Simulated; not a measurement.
**Debugging a many-body input for As2O3 (layers cut from the bulk crystal)**

A first try at the G0W0 gap of As2O3 (layers cut from the bulk crystal), what the program said, and an input that works.

Main program and level: unnamed code; G0W0 on PBE, plane waves, PAW; PAW set soft_1.

## 1. The starting structure

The cell holds 10 atoms: 4 As and 6 O. Its edges and angles: a = 8.198 Å, b = 4.633 Å, c = 27.500 Å, α = 90.0°, β = 90.0°, γ = 90.0°. It derives from As2O3. Vacuum lies along c.

The structure was relaxed with PBE-D3(BJ). The runs that relaxed it are not among those shown. The Coulomb interaction is cut off across the vacuum.

## 2. First try

File input.yaml:

```yaml
crystal:
  lattice:
    - [8.1980617427, 0.0, 0.0]
    - [0.0, 4.6331604154, 0.0]
    - [0.0, 0.0, 27.5]
  atoms:
    - { symbol: As, position: [0.9488585747, 0.2116722287, 0.4605879361] }
    - { symbol: O, position: [0.1648331314, 0.1516713201, 0.4609818507] }
    - { symbol: O, position: [0.8767442571, 0.8543001916, 0.4772318973] }
    - { symbol: As, position: [0.5269212276, 0.6654446522, 0.4830646808] }
    - { symbol: O, position: [0.4713714786, 0.0441316074, 0.4865871323] }
    - { symbol: O, position: [0.3421023774, 0.5441316074, 0.5134128677] }
    - { symbol: As, position: [0.2865526284, 0.1654446522, 0.5169353192] }
    - { symbol: O, position: [0.9367295989, 0.3543001916, 0.5227681027] }
    - { symbol: O, position: [0.6486407246, 0.6516713201, 0.5390181493] }
    - { symbol: As, position: [0.8646152813, 0.7116722287, 0.5394120639] }
  periodic: [true, true, false]
kpoints:
  mp_grid: { grid: [2, 2, 1] }
hamiltonian:
  xc: pbe
  pseudopotentials: { kind: paw, paw: { folder: soft_1 } }
scf:
  occupations: { method: fermi_dirac, width: 2.0 }
gw:
  n_empty_bands: 1102
  ecut_chi: 60
  qp_bands: [v3, c3]
  qp_kpoints: band_edges
  screening: { model: contour_deformation }
```

On the command line:

```sh
dft run input.yaml --threads 4 --pin off --max-ram 17510MiB --backend cpu --events-out ev --progress --plain --runs-dir out
```

Numbers of over 12 decimals in the logs are rounded to 6 here.

The program printed:

```text
band count auto-derived: 427 (N_el = 96.0; filled up to band 48; 58 by the electrons, moments and atoms)
Engine: dft, aarch64-unknown-linux-gnu
Pseudopotentials: kind: paw
Pseudopotential: As, paw, valence charge 15, recommended cutoff 420 eV (normal), soft_1/As.paw
Pseudopotential: O, paw, valence charge 6, recommended cutoff 420 eV (normal), soft_1/O.paw
Functional definition: PBE
  parameter kappa = 0.804
  parameter beta = 0.066725
  exchange = pbe_x(kappa = kappa, mu = beta*pi^2/3)
  correlation = pbe_c(beta = beta)
Crystal: 10 atoms, lattice volume = 1044.531 Å³
Basis set: ecut = 420 eV, 20439 PW (Γ)
Bands: 427, of which v1, the nominal top of the filled ones, is band 48 counted from 1 (47 counted from 0)
Symmetry: 2 space group operations
Space group: P21 (ITA 4), of the structure as read, at distance tolerance 1.0e-4 Å
k-points: 4
Non-local potential: As, projectors of the file, l = 0: 2, l = 1: 2, l = 2: 3, l = 3: 1
Non-local potential: O, projectors of the file, l = 0: 2, l = 1: 2, l = 2: 1
PAW form: soft (Blöchl's): semilocal exchange-correlation on the pseudo side does not see the compensation charge
PAW one-centre angular grid: As, 590 points (default); XC on 64 Gauss nodes
PAW one-centre angular grid: O, 110 points (default); XC on 64 Gauss nodes
Initial density: superposition of atomic densities (neutral atoms: chi_scale 0, normalization atom)
Initial wavefunctions: pseudopotential atomic-orbital guess
Functional: x = pbe(κ = 0.804, μ = 0.219515), c = pbe(β = 0.066725)
SCF iter   1: F=—  HF=-22848.835841 eV  |F-HF|=—  |Δ(HF+E_count)|=         —  Δρ=4.55e-2  dr2=2.32e1  ethr=3.10e-3  ⟨swp⟩=7.0  Hψ=8567  notcnv=0
preconditioner: auto → LDOS  [insulator: Δε(μ)=5.175 eV  Ē_g=29.125 eV  σ=2.000 eV  W_gap=0.56  n_scr=122 (ndim 8)  ℏωp=7.6 eV  f_vac=0.803  D(μ)=2.73/eV (n_scr^D=6)  ε∞_Penn≈1.1  β→1.0]
SCF iter   2: F=—  HF=-22844.625151 eV  |F-HF|=—  |Δ(HF+E_count)|=    4.21e0  Δρ=2.63e-2  dr2=5.39e0  ethr=3.10e-3  ⟨swp⟩=3.0  Hψ=2797  notcnv=0
SCF iter   3: F=—  HF=-22843.213519 eV  |F-HF|=—  |Δ(HF+E_count)|=    1.41e0  Δρ=3.23e-3  dr2=2.43e-1  ethr=3.10e-3  ⟨swp⟩=2.8  Hψ=2120  notcnv=0
SCF iter   4: F=—  HF=-22843.156725 eV  |F-HF|=—  |Δ(HF+E_count)|=   5.68e-2  Δρ=9.00e-4  dr2=1.86e-2  ethr=2.53e-4  ⟨swp⟩=3.0  Hψ=2865  notcnv=0
SCF iter   5: F=—  HF=-22843.150056 eV  |F-HF|=—  |Δ(HF+E_count)|=   6.67e-3  Δρ=1.76e-4  dr2=1.46e-3  ethr=1.94e-5  ⟨swp⟩=3.0  Hψ=3812  notcnv=0
SCF iter   6: F=—  HF=-22843.149622 eV  |F-HF|=—  |Δ(HF+E_count)|=   4.34e-4  Δρ=6.57e-5  dr2=8.57e-5  ethr=1.52e-6  ⟨swp⟩=3.0  Hψ=2928  notcnv=0
SCF iter   7: F=—  HF=-22843.149600 eV  |F-HF|=—  |Δ(HF+E_count)|=   2.16e-5  Δρ=1.20e-5  dr2=1.95e-6  ethr=8.93e-8  ⟨swp⟩=2.8  Hψ=3033  notcnv=0
SCF iter   8: F=—  HF=-22843.149601 eV  |F-HF|=—  |Δ(HF+E_count)|=   1.11e-6  Δρ=3.16e-6  dr2=1.70e-7  ethr=2.03e-9  ⟨swp⟩=4.2  Hψ=3940  notcnv=0
SCF iter   9: F=-22843.149601 eV  HF=-22843.149601 eV  |F-HF|=2.80e-9  |Δ(HF+E_count)|=   3.27e-7  Δρ=7.16e-7  dr2=1.34e-8  ethr=1.04e-10  ⟨swp⟩=23.8  Hψ=14250  notcnv=0
Error: refused after 9 iterations: slab_electrons_in_vacuum = 1.51e-3 (threshold 1.00e-6); electrons that its smearing lays highest leave the slab for the vacuum on both its sides, from a quarter of the vector that does not repeat out to the cut: the least energy of a wave there at their k-point stands 19.0 eV under their level, and 1.51e-3 e/Å² of theirs stand a quarter out or further, so that the energy and levels can hang on that vector's length. Under a cutoff below the recommended one the basis itself can leave a density there or draw electrons out: first raise basis.ecutwfc. Narrow scf.occupations.width, or fill by another scf.occupations.method. [rest of the remark cut]
```

Elapsed: 79 s, on 4 threads of Arm Neoverse V1, shared host; peak memory 3.9 GiB.

In the SCF lines HF is the Harris–Foulkes energy and dr2 the Hartree energy of the density residual, in eV; the loop may stop once dr2 is under the threshold and the program's other checks hold. Hψ counts applications of the Hamiltonian.

**Diagnosis.**

Residual by cycle:

cycle, log10 residual and a bar from the least value:
```
        1        1.4 ##############################
        2        0.7 ############################
        3       -0.6 ########################
        4       -1.7 ####################
        5       -2.8 ################
        6       -4.1 ############
        7       -5.7 #######
        8       -6.8 ####
        9       -7.9
```

The run ended with an error.

After 9 cycles the residual stands at 1.3e-8.

The program's message: “Error: refused after 9 iterations: slab_electrons_in_vacuum = 1.51e-3 (threshold 1.00e-6); electrons that its smearing lays highest leave the slab for the vacuum on both its sides, from a quarter of t …”

The fault: smeared occupations of electronvolts. A wide smearing fills conduction states and empties valence ones, so the start is no longer the insulator.

## 3. A better input

Now the one-shot GW correction: screening in the RPA, then the self-energy of the levels asked for. This step takes PAW set soft_1 files.

Changes to input.yaml since step 2:

```diff
@@ -23,6 +23,6 @@
 scf:
-  occupations: { method: fermi_dirac, width: 2.0 }
+  occupations: { method: fixed }
 gw:
-  n_empty_bands: 1102
-  ecut_chi: 60
+  n_empty_bands: 332
+  ecut_chi: 27.0
   qp_bands: [v3, c3]
```

The program printed:

```text
[...]
Crystal: 10 atoms, lattice volume = 1044.531 Å³
Basis set: ecut = 420 eV, 20439 PW (Γ)
Bands: 58, of which v1, the nominal top of the filled ones, is band 48 counted from 1 (47 counted from 0)
[... 1 set-up line as in the run before ...]
[...]
k-points: 4
[...]
SCF iter   1: F=—  HF=-22835.693856 eV  |F-HF|=—  |Δ(HF+E_count)|=         —  Δρ=5.78e-2  dr2=3.50e1  ethr=3.10e-3  ⟨swp⟩=6.5  Hψ=870  notcnv=0  defer=28
[...]
SCF iter  10: F=-22826.336935 eV  HF=-22826.336935 eV  |F-HF|=2.20e-9  |Δ(HF+E_count)|=   4.97e-7  Δρ=3.08e-6  dr2=6.75e-8  ethr=1.04e-10  ⟨swp⟩=16.5  Hψ=1387  notcnv=0
SCF 1 converged in 10 iterations: F = -22826.336935 eV  dr2 = 6.75e-8
[...]
NSCF: frozen V_eff on 4 k-points
G₀W₀ screening: q 1/4
[... further progress lines ...]
SCF converged after 10 iterations
Free energy (F): -22826.336935 eV
[...]
Internal energy: -22826.336935 eV  (E = F + TS)
[...]
0    46     -7.0389   -24.5860     3.7596   -19.5560  0.7791    -8.3407    -8.3094  root
     0    47     -6.9045   -22.1706     2.7730   -18.3190  0.7963    -8.0028    -7.9832  root
     0    48     -6.1977   -22.4584     2.6616   -18.7553  0.8003    -7.2558    -7.2391  root
     0    49     -2.1140    -8.5739    -2.5586   -12.9042  0.8318    -0.2927    -0.3424  root
     0    50     -1.8121    -8.9917    -2.7338   -13.5255  0.8285     0.0399    -0.0121  root
     0    51     -1.6302    -9.4483    -2.9851   -14.3960  0.8202     0.4007     0.3325  root
     1    46     -7.5017   -25.1980     4.1485   -19.7160  0.7703    -8.8732    -8.8352  root
     1    47     -6.7928   -22.6333     2.9693   -18.5434  0.7928    -7.9349    -7.9133  root
[...]
3    48     -6.7950   -22.8024     3.0445   -18.6186  0.7922    -7.9568    -7.9343  root
     3    49     -2.0023    -9.1243    -2.7502   -13.5898  0.8269    -0.2416    -0.2870  root
     3    50     -2.0023    -9.1243    -2.7502   -13.5898  0.8269    -0.2416    -0.2870  root
     3    51     -1.6405    -9.4434    -2.6819   -13.9091  0.8246     0.1965     0.1433  root
[key lines of the parts left out:]
Fermi energy:    -6.197691 eV
```

The job ended after 83 s (4 threads; peak memory 4.5 GiB).

Numbers from this step:

```
bands summed                                 : 380
plane waves in the screening matrix          : 307
q-points in the mesh                         : 4
G0W0 gap on the mesh                         : 6.804 eV
k of the valence top                         : 0, 0, 0
k of the conduction bottom                   : -0.5, 0, 0
starting gap on the mesh                     : 3.977 eV
Z at the valence top                         : 0.8003
Z at the conduction bottom                   : 0.8303
least direct G0W0 gap on the computed points : 6.853 eV
```

The gap on the mesh goes from 3.98 eV to 6.80 eV, a correction of +2.83 eV, though a band edge has moved to another state.

## 4. Results

```json
{"first try": "crashed after 79 s", "better run": "G0W0 gap on the mesh 6.80 eV (2×2×1 mesh, 332 empty bands, screening to 27 eV, PAW set soft_1 files)"}
```

What this shows: The second run differs in: empty bands, screening cutoff (eV) and smearing (eV). Bands and cutoff are finite, so the gap is not at the basis limit. The miss can reach some tenths of an eV and take either sign; the mesh is an error of its own. Mesh or cutoff lie under what a gap needs, so these runs test behaviour and cost; their gaps are not to be quoted. The mesh in the plane is coarse for a sheet; gap and any exciton binding can still move on denser ones. The many-body steps are scalar-relativistic: spin-orbit coupling is not in them.

[Paths, hosts, dates, memory and timing lines, banners, echoed tables and standing remarks are left out of the program output.]

[Logs are printed without paths, hosts, clocks, repeated set-up lines and the standing remarks that a program may print on its own settings, such as how far it seeks lower states.]

[Runs of the session that timed out or met a known fault of the program may be left out.]

[Cells called generated may have been cut or substituted from an entry of the Crystallography Open Database or the Materials Project.]

[Hosts, paths, dates, database ids (printed as entryN), source tags and the programs' standing remarks are cut or masked in the printed files.]
